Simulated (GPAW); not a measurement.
Two runs for the O K edge of atom 3 in Bi2O3 (Pm). Run A: GPAW, LDA, full core hole (charged cell), 20-atom cell with 7.3 Å between holes, 4×4×4 k points, dipole transitions, Gaussian full width 0.9 eV up to 4 eV, rising linearly to 3.5 eV at 25 eV, without spin-orbit coupling. Run B has a fault in its input.

Energy from the lowest empty level; intensity scaled to a mean of 1 over the first 20 eV:

| E (eV) | A | B |
| --- | --- | --- |
| -2.0 | 0.00 | 0.00 |
| -1.0 | 0.01 | 0.03 |
| 0.0 | 0.97 | 0.90 |
| 1.0 | 1.16 | 0.79 |
| 2.0 | 2.07 | 3.04 |
| 3.0 | 2.49 | 2.17 |
| 4.0 | 1.27 | 1.57 |
| 5.0 | 0.75 | 1.04 |
| 6.0 | 0.25 | 0.54 |
| 7.0 | 0.37 | 0.54 |
| 8.0 | 0.69 | 0.84 |
| 9.0 | 1.08 | 1.09 |
| 10.0 | 0.96 | 0.83 |
| 11.0 | 1.04 | 0.77 |
| 12.0 | 1.14 | 0.86 |
| 13.0 | 1.06 | 1.04 |
| 14.0 | 0.96 | 1.05 |
| 15.0 | 0.88 | 0.85 |
| 16.0 | 0.79 | 0.64 |
| 17.0 | 0.67 | 0.56 |
| 18.0 | 0.62 | 0.58 |
| 19.0 | 0.68 | 0.72 |
| 20.0 | 0.80 | 0.94 |
| 21.0 | 0.94 | 1.19 |
| 22.0 | 1.05 | 1.42 |
| 23.0 | 1.07 | 1.43 |
| 24.0 | 1.00 | 1.19 |
| 25.0 | 0.92 | 0.95 |
| 26.0 | 0.88 | 0.89 |
| 27.0 | 0.89 | 0.92 |
| 28.0 | 0.91 | 0.91 |
| 29.0 | 0.93 | 0.84 |
| 30.0 | 0.95 | 0.76 |
| 31.0 | 0.96 | 0.72 |
| 32.0 | 0.94 | 0.74 |

Question: What went wrong in run B?

The spectrum is summed over the zone centre alone. The scaled spectrum changes by 25 % r.m.s. The highest intensity below 16 eV goes from 2.6 eV (2.68) to 2.1 eV (3.10). Other settings could leave a like mark; this is the one that was changed.

What the underlying runs cost (GPAW, LDA, Bi2O3, cutoff 500 eV), all on 4 MPI ranks of Arm Neoverse V2, shared host:

| run | atoms | k-mesh | spectrum's k-mesh | empty bands | core hole | wall time |
| --- | --- | --- | --- | --- | --- | --- |
| SCF | 5 | 6×7×5 | – | – | – | 20 s |
| core-level spectrum | 20 | 3×3×3 | 4×4×4 | 206 | FCH | 13 min |
| core-level spectrum (altered settings) | 20 | 3×3×3 | 1×1×1 | 206 | FCH | 2.1 min |

[Hosts, paths, dates, database ids (printed as entryN), source tags and the programs' standing remarks are cut or masked in the printed files.]

[Lists of maxima count a maximum above −3 eV only where it reaches 4 % of the highest in the window and stands out from its surroundings by 2 % of it (1.5 % where it reaches 55 %); shoulders and weaker maxima are passed over, and of the rest the first, up to two pre-edge ones and the few strongest are named.]
